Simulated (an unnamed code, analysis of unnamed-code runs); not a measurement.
# Calculated records

Some values are withheld and marked by numbers in brackets.

### Vibrations at O_i in Na2MoO4 (Fd-3m)

The cell holds 57 atoms: 16 Na, 8 Mo and 33 O. Cell: a = 9.086 Å, b = 9.086 Å, c = 9.086 Å, α = 90.0°, β = 90.0°, γ = 90.0°. It derives from Na2MoO4 (space group Fd-3m). Nearest the centre at fractional (0.397, 0.625, 0.353): O57 at 1.35 Å, Mo20 at 2.00 Å, Mo22 at 2.02 Å, O36 at 2.06 Å, O49 at 2.24 Å, O26 at 2.29 Å, O30 at 2.31 Å, O42 at 2.43 Å.

| Quantity | Value |
| --- | --- |
| method | plane-wave PAW DFT, PBEsol; finite-displacement force constants among the atoms nearest to a defect, the others at rest; PAW set soft_1 |
| program | unnamed code |
| settings of one run | cutoff 420 eV, 1×1×1 k-mesh, smearing width 0.01 eV, host energy dense -1442.43 eV/atom, host miss at planned k 0.00271127 eV/atom, planned k 1x1x1 Gamma-centred, sites displaced 12, PAW set soft 1, cell from the host's, relaxed in a run of its own |
| cost | 2 runs, 15 min in all on 4 threads of Arm Neoverse V1, shared host (the runs of this entry) |
| notes | One k-point samples the zone, so gaps and level spacings can miss the band edges. Limits: harmonic modes at zero temperature, the far atoms held, one cell of 57 atoms sampled at the zone centre, and PBEsol’s own bond lengths, which move frequencies by a few per cent. |
| atoms displaced | 12 |
| highest modes | [1] |
| highest mode lies on | O42, share 0.76 |

Fill in the bracketed values.

[1] highest modes (O_i (6-fold void)): 883, 873, 870, 837 cm⁻¹. The highest mode among the displaced atoms lies at 883 cm⁻¹, with a share of 0.76 on O42.

[Hosts, paths, dates, database ids (printed as entryN), source tags and the programs' standing remarks are cut or masked in the printed files.]
